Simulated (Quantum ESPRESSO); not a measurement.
# Carriers in BaTe, part 2 of 5

Wanted: the gap, valleys, effective masses and constant-relaxation-time transport of BaTe.

Quantum ESPRESSO 7.5; DFT LDA, scalar-relativistic, plane waves, GBRV ultrasoft pseudopotentials.

So far, gap on the ground-state mesh (eV): step 2 (a first look on a coarse mesh) 0.709.

### 3. Relaxation

Band edges move by tens of meV for each per cent of volume, so cell and ions are relaxed before anything is read from the bands.

Input file relax.in:

```
 &control
    calculation='vc-relax',
    prefix='x',
    outdir='./tmp',
    pseudo_dir='./pseudo',
    tprnfor=.true.,
    tstress=.true.,
    forc_conv_thr=2.0d-05,
    etot_conv_thr=1.0d-07,
    nstep=40,
 /
 &system
    ibrav=0,
    nat=2,
    ntyp=2,
    ecutwfc=40.0,
    ecutrho=240.0,
    occupations='fixed',
    nbnd=10,
 /
 &electrons
    conv_thr=1.0d-11,
    mixing_beta=0.7,
    electron_maxstep=100,
 /
 &ions
 /
 &cell
    press_conv_thr=0.1,
 /
ATOMIC_SPECIES
 Ba    137.3270  Ba.upf
 Te    127.6000  Te.upf
CELL_PARAMETERS angstrom
     4.262466000    0.000000000    0.000000000
     0.000000000    4.262466000    0.000000000
     0.000000000    0.000000000    4.262466000
ATOMIC_POSITIONS crystal
 Ba     0.000000000   0.000000000   0.000000000
 Te     0.500000000   0.500000000   0.500000000
K_POINTS automatic
 6 6 6 0 0 0
```

Started as:

```bash
OMP_NUM_THREADS=1 mpirun -n 4 pw.x -nk 4 -in relax.in > relax.out
```

What it wrote:

```text
[banner, memory and clock lines left out]
Program PWSCF v.7.5

     Message from routine setup:
     using ibrav=0 with symmetry is DISCOURAGED, use correct ibrav instead

     G-vector sticks info

     bravais-lattice index     =            0
     lattice parameter (alat)  =       8.0549  a.u.
     unit-cell volume          =     522.6120 (a.u.)^3
     number of atoms/cell      =            2
     number of atomic types    =            2
     number of electrons       =        16.00
     number of Kohn-Sham states=           10
     kinetic-energy cutoff     =      40.0000  Ry
     charge density cutoff     =     240.0000  Ry
     scf convergence threshold =      1.0E-11
     mixing beta               =       0.7000
     number of iterations used =            8  plain     mixing
     energy convergence thresh.=      1.0E-07
     force convergence thresh. =      2.0E-05
     press convergence thresh. =      1.0E-01
     Exchange-correlation= SLA  PZ   NOGX NOGC
                           (   1   1   0   0   0   0   0)
     nstep                     =           40

     celldm(1)=   8.054893  celldm(2)=   0.000000  celldm(3)=   0.000000
     celldm(4)=   0.000000  celldm(5)=   0.000000  celldm(6)=   0.000000

     crystal axes: (cart. coord. in units of alat)
               a(1) = (   1.000000   0.000000   0.000000 )
               a(2) = (   0.000000   1.000000   0.000000 )
               a(3) = (   0.000000   0.000000   1.000000 )

     reciprocal axes: (cart. coord. in units 2 pi/alat)
               b(1) = (  1.000000  0.000000  0.000000 )
               b(2) = (  0.000000  1.000000  0.000000 )
               b(3) = (  0.000000  0.000000  1.000000 )

     PseudoPot. # 1 for Ba read from file:
     ./pseudo/Ba.upf
     Pseudo is Ultrasoft + core correction, Zval = 10.0
     Using radial grid of  907 points,  7 beta functions with:
                l(1) =   0
                l(2) =   0
                l(3) =   1
                l(4) =   1
                l(5) =   2
                l(6) =   2
                l(7) =   3
     Q(r) pseudized with  6 coefficients,  rinner =    1.700   1.700   1.700
                                                       1.700   1.700   1.700
                                                       1.700

     PseudoPot. # 2 for Te read from file:
     ./pseudo/Te.upf
     Pseudo is Ultrasoft + core correction, Zval =  6.0
     Using radial grid of  891 points,  5 beta functions with:
                l(1) =   0
                l(2) =   0
                l(3) =   1
                l(4) =   1
                l(5) =   2
     Q(r) pseudized with  6 coefficients,  rinner =    1.800   1.800   1.800
                                                       1.800   1.800

     atomic species   valence    mass     pseudopotential
     Ba               10.00   137.32700     Ba( 1.00)
     Te                6.00   127.60000     Te( 1.00)

     48 Sym. Ops., with inversion, found

   Cartesian axes

     site n.     atom                  positions (alat units)
         1        Ba     tau(   1) = (   0.0000000   0.0000000   0.0000000  )
         2        Te     tau(   2) = (   0.5000000   0.5000000   0.5000000  )

     number of k points=    20
                       cart. coord. in units 2pi/alat
        k(    1) = (   0.0000000   0.0000000   0.0000000), wk =   0.0092593
        k(    2) = (   0.0000000   0.0000000   0.1666667), wk =   0.0555556
        k(    3) = (   0.0000000   0.0000000   0.3333333), wk =   0.0555556
        k(    4) = (   0.0000000   0.0000000  -0.5000000), wk =   0.0277778
        k(    5) = (   0.0000000   0.1666667   0.1666667), wk =   0.1111111
        k(    6) = (   0.0000000   0.1666667   0.3333333), wk =   0.2222222
        k(    7) = (   0.0000000   0.1666667  -0.5000000), wk =   0.1111111
        k(    8) = (   0.0000000   0.3333333   0.3333333), wk =   0.1111111
        k(    9) = (   0.0000000   0.3333333  -0.5000000), wk =   0.1111111
        k(   10) = (   0.0000000  -0.5000000  -0.5000000), wk =   0.0277778
        k(   11) = (   0.1666667   0.1666667   0.1666667), wk =   0.0740741
        k(   12) = (   0.1666667   0.1666667   0.3333333), wk =   0.2222222
        k(   13) = (   0.1666667   0.1666667  -0.5000000), wk =   0.1111111
        k(   14) = (   0.1666667   0.3333333   0.3333333), wk =   0.2222222
        k(   15) = (   0.1666667   0.3333333  -0.5000000), wk =   0.2222222
        k(   16) = (   0.1666667  -0.5000000  -0.5000000), wk =   0.0555556
[...]
Dense  grid:    32795 G-vectors     FFT dimensions: (  40,  40,  40)

     Smooth grid:    17845 G-vectors     FFT dimensions: (  36,  36,  36)

     Initial potential from superposition of free atoms

     starting charge      15.9871, renormalised to      16.0000

     negative rho (up, down):  9.754E-02 0.000E+00
     Starting wfcs are   17 randomized atomic wfcs

     per-process dynamical memory:    33.7 Mb

     Self-consistent Calculation

     iteration #  1     ecut=    40.00 Ry     beta= 0.70
     Davidson diagonalization with overlap
     ethr =  1.00E-02,  avg # of iterations =  2.2

     Threshold (ethr) on eigenvalues was too large:
     Diagonalizing with lowered threshold

     Davidson diagonalization with overlap
     ethr =  2.49E-04,  avg # of iterations =  2.2

     negative rho (up, down):  9.247E-02 0.000E+00

     total energy              =     -97.11960657 Ry
     estimated scf accuracy    <       0.03646570 Ry

     iteration #  2     ecut=    40.00 Ry     beta= 0.70
     Davidson diagonalization with overlap
     ethr =  2.28E-04,  avg # of iterations =  3.0

     negative rho (up, down):  9.135E-02 0.000E+00

     total energy              =     -97.12963177 Ry
     estimated scf accuracy    <       0.01112277 Ry

     iteration #  3     ecut=    40.00 Ry     beta= 0.70
     Davidson diagonalization with overlap
     ethr =  6.95E-05,  avg # of iterations =  2.4

     negative rho (up, down):  9.000E-02 0.000E+00

     total energy              =     -97.13158381 Ry
     estimated scf accuracy    <       0.00028483 Ry

     iteration #  4     ecut=    40.00 Ry     beta= 0.70
     Davidson diagonalization with overlap
     ethr =  1.78E-06,  avg # of iterations =  6.6

     negative rho (up, down):  9.000E-02 0.000E+00

     total energy              =     -97.13175588 Ry
     estimated scf accuracy    <       0.00044895 Ry

     iteration #  5     ecut=    40.00 Ry     beta= 0.70
     Davidson diagonalization with overlap
     ethr =  1.78E-06,  avg # of iterations =  2.0

     negative rho (up, down):  9.000E-02 0.000E+00

     total energy              =     -97.13179985 Ry
[...]
1.700

     PseudoPot. # 2 for Te read from file:
     ./pseudo/Te.upf
     Pseudo is Ultrasoft + core correction, Zval =  6.0
     Using radial grid of  891 points,  5 beta functions with:
                l(1) =   0
                l(2) =   0
                l(3) =   1
                l(4) =   1
                l(5) =   2
     Q(r) pseudized with  6 coefficients,  rinner =    1.800   1.800   1.800
[...]
atomic species   valence    mass     pseudopotential
     Ba               10.00   137.32700     Ba( 1.00)
     Te                6.00   127.60000     Te( 1.00)

     48 Sym. Ops., with inversion, found

   Cartesian axes

     site n.     atom                  positions (alat units)
         1        Ba     tau(   1) = (   0.0000000   0.0000000   0.0000000  )
         2        Te     tau(   2) = (   0.4837543   0.4837543   0.4837543  )

     number of k points=    20
                       cart. coord. in units 2pi/alat
[...]
k(   13) = (   0.1722637   0.1722637  -0.5167912), wk =   0.1111111
        k(   14) = (   0.1722637   0.3445275   0.3445275), wk =   0.2222222
        k(   15) = (   0.1722637   0.3445275  -0.5167912), wk =   0.2222222
        k(   16) = (   0.1722637  -0.5167912  -0.5167912), wk =   0.0555556
        k(   17) = (   0.3445275   0.3445275   0.3445275), wk =   0.0740741
        k(   18) = (   0.3445275   0.3445275  -0.5167912), wk =   0.1111111
        k(   19) = (   0.3445275  -0.5167912  -0.5167912), wk =   0.0555556
        k(   20) = (  -0.5167912  -0.5167912  -0.5167912), wk =   0.0092593

     Dense  grid:    29711 G-vectors     FFT dimensions: (  40,  40,  40)

     Smooth grid:    16279 G-vectors     FFT dimensions: (  32,  32,  32)

     Initial potential from superposition of free atoms

     starting charge      15.9871, renormalised to      16.0000

[...]
Starting wfcs are   17 randomized atomic wfcs

     per-process dynamical memory:    42.7 Mb

     Self-consistent Calculation

[...]
total energy              =     -97.13754553 Ry
[...]
iteration # 10     ecut=    40.00 Ry     beta= 0.70
     Davidson diagonalization with overlap
     ethr =  5.28E-12,  avg # of iterations =  4.6

[...]
total energy              =     -97.13754552 Ry
     estimated scf accuracy    <          7.8E-09 Ry

     iteration # 11     ecut=    40.00 Ry     beta= 0.70
     Davidson diagonalization with overlap
     ethr =  5.28E-12,  avg # of iterations =  4.0

[...]
total energy              =     -97.13754553 Ry
     estimated scf accuracy    <          4.9E-11 Ry

     iteration # 12     ecut=    40.00 Ry     beta= 0.70
     Davidson diagonalization with overlap
     ethr =  3.08E-13,  avg # of iterations =  3.2

     negative rho (up, down):  8.896E-02 0.000E+00

     total energy              =     -97.13754553 Ry
     estimated scf accuracy    <          3.5E-11 Ry

     iteration # 13     ecut=    40.00 Ry     beta= 0.70
     Davidson diagonalization with overlap
     ethr =  2.18E-13,  avg # of iterations =  1.9

     negative rho (up, down):  8.896E-02 0.000E+00

     total energy              =     -97.13754553 Ry
     estimated scf accuracy    <          8.1E-12 Ry

     iteration # 14     ecut=    40.00 Ry     beta= 0.70
     Davidson diagonalization with overlap
     ethr =  1.00E-13,  avg # of iterations =  2.3

     negative rho (up, down):  8.896E-02 0.000E+00

     total energy              =     -97.13754553 Ry
     estimated scf accuracy    <          1.9E-13 Ry

     iteration # 15     ecut=    40.00 Ry     beta= 0.70
     Davidson diagonalization with overlap
     ethr =  1.00E-13,  avg # of iterations =  1.0

     negative rho (up, down):  8.896E-02 0.000E+00

     total energy              =     -97.13754553 Ry
     estimated scf accuracy    <          5.7E-13 Ry

     iteration # 16     ecut=    40.00 Ry     beta= 0.70
     Davidson diagonalization with overlap
     ethr =  1.00E-13,  avg # of iterations =  1.0

     negative rho (up, down):  8.896E-02 0.000E+00

     total energy              =     -97.13754553 Ry
     estimated scf accuracy    <          1.3E-13 Ry

     iteration # 17     ecut=    40.00 Ry     beta= 0.70
     Davidson diagonalization with overlap
     ethr =  1.00E-13,  avg # of iterations =  1.0

     negative rho (up, down):  8.896E-02 0.000E+00

     End of self-consistent calculation

[...]
k = 0.0000 0.0000 0.3445 (  2028 PWs)   bands (ev):

[...]
k = 0.0000 0.0000-0.5168 (  2040 PWs)   bands (ev):

[...]
k = 0.0000 0.1723 0.1723 (  2011 PWs)   bands (ev):

[...]
k = 0.0000 0.1723 0.3445 (  2024 PWs)   bands (ev):

[...]
k = 0.0000 0.1723-0.5168 (  2022 PWs)   bands (ev):

[...]
k = 0.0000 0.3445 0.3445 (  2011 PWs)   bands (ev):

[...]
k = 0.0000 0.3445-0.5168 (  2032 PWs)   bands (ev):

[...]
k = 0.0000-0.5168-0.5168 (  2048 PWs)   bands (ev):

[...]
k = 0.1723 0.1723 0.1723 (  2028 PWs)   bands (ev):

[...]
k = 0.1723 0.1723 0.3445 (  2020 PWs)   bands (ev):

[...]
k = 0.1723 0.1723-0.5168 (  2006 PWs)   bands (ev):

   -19.7339  -5.4583  -4.8351  -4.8016  -1.7229   4.9454   6.2999   7.2996
    10.0856  11.1165

          k = 0.1723 0.3445 0.3445 (  2016 PWs)   bands (ev):

   -19.7246  -5.2239  -5.1131  -4.8015  -1.8204   5.5587   5.9154   6.8655
    10.1739  11.3224

          k = 0.1723 0.3445-0.5168 (  2032 PWs)   bands (ev):

   -19.7148  -5.3101  -5.0988  -4.7795  -1.8303   5.4064   5.7886   7.0375
     9.8751  11.1590

          k = 0.1723-0.5168-0.5168 (  2028 PWs)   bands (ev):

   -19.7051  -5.2294  -5.2294  -4.7610  -1.8950   5.6286   5.6286   6.8259
     9.5747  11.4554

          k = 0.3445 0.3445 0.3445 (  2028 PWs)   bands (ev):

   -19.7057  -5.1417  -5.0564  -5.0564  -1.7504   5.4425   5.4425   6.0713
    10.8568  11.4718

          k = 0.3445 0.3445-0.5168 (  2028 PWs)   bands (ev):

   -19.6962  -5.2159  -5.0581  -5.0274  -1.7169   5.1969   5.2275   5.9231
    11.0005  11.5818

          k = 0.3445-0.5168-0.5168 (  2016 PWs)   bands (ev):

   -19.6868  -5.1669  -5.1669  -5.0145  -1.6579   5.0677   5.0677   5.3851
    11.3728  12.4035

          k =-0.5168-0.5168-0.5168 (  2008 PWs)   bands (ev):

   -19.6776  -5.1348  -5.1348  -5.1348  -1.5237   4.8219   4.8219   4.8219
    13.0269  13.0269

     highest occupied, lowest unoccupied level (ev):     8.0830    8.5735

!    total energy              =     -97.13754553 Ry
     estimated scf accuracy    <          3.4E-15 Ry

     The total energy is the sum of the following terms:
     one-electron contribution =       0.22438532 Ry
     hartree contribution      =       6.79014032 Ry
     xc contribution           =     -42.28967115 Ry
     ewald contribution        =     -61.86240002 Ry

     convergence has been achieved in  17 iterations

     negative rho (up, down):  8.896E-02 0.000E+00

     Forces acting on atoms (cartesian axes, Ry/au):

     atom    1 type  1   force =     0.00000000    0.00000000    0.00000000
     atom    2 type  2   force =     0.00000000    0.00000000    0.00000000

     Total force =     0.000000     Total SCF correction =     0.000000

     Computing stress (Cartesian axis) and pressure

     negative rho (up, down):  8.896E-02 0.000E+00
          total   stress  (Ry/bohr**3)                   (kbar)     P=       -0.19
  -0.00000129   0.00000000   0.00000000           -0.19        0.00        0.00
   0.00000000  -0.00000129   0.00000000            0.00       -0.19        0.00
   0.00000000   0.00000000  -0.00000129            0.00        0.00       -0.19

     XML data file, charge density, pseudopotentials, collected wavefunctions
```

Elapsed: 34 s, on 4 MPI ranks of Arm Neoverse V2, shared host; peak memory 0.12 GiB.

Relaxation path:

| step | energy less that of the first step (eV) | largest force (eV/Å) | volume (Å³) |
| --- | --- | --- | --- |
| 1 | 0.0000 | 0.0000 | 77.44 |
| 2 | -0.0235 | 0.0000 | 76.18 |
| 3 | -0.0518 | 0.0000 | 74.31 |
| 4 | -0.0762 | 0.0000 | 71.56 |
| 5 | -0.0794 | 0.0000 | 69.99 |
| 6 | -0.0794 | 0.0000 | 70.14 |
| 7 | -0.0794 | 0.0000 | 70.14 |
| 8 | -0.0780 | 0.0000 | 70.14 |

| conventional cell, symmetrised | before | after | change |
| --- | --- | --- | --- |
| a (Å) | 4.262 | 4.124 | -3.2 % |
| b (Å) | 4.262 | 4.124 | -3.2 % |
| c (Å) | 4.262 | 4.124 | -3.2 % |
| volume (Å³/atom) | 38.72 | 35.07 | -9.4 % |

Final coordinates:

```
Ba Te
1.0
     4.12397    0.00000    0.00000
     0.00000    4.12397    0.00000
     0.00000    0.00000    4.12397
Ba Te
1 1
Direct
  0.00000 0.00000 0.00000
  0.50000 0.50000 0.50000
```

This step gave:

| Property | Result |
| --- | --- |
| free energy | -1321.6236 eV |
| energy per atom | -660.8118 eV |
| volume per atom | 35.07 Å³ |
| pressure | -0.019 GPa |
| gap on the ground-state mesh | 0.4905 eV |

The cell shrank by 9.4 % in volume.

(Part 2 of 5 ends here.)

[Launcher and loader lines and one remark on files are left out of these logs.]

[Logs are printed without paths, hosts, clocks, repeated set-up lines and the standing remarks that a program may print on its own settings, such as how far it seeks lower states.]

[Hosts, paths, dates, database ids (printed as entryN), source tags and the programs' standing remarks are cut or masked in the printed files.]
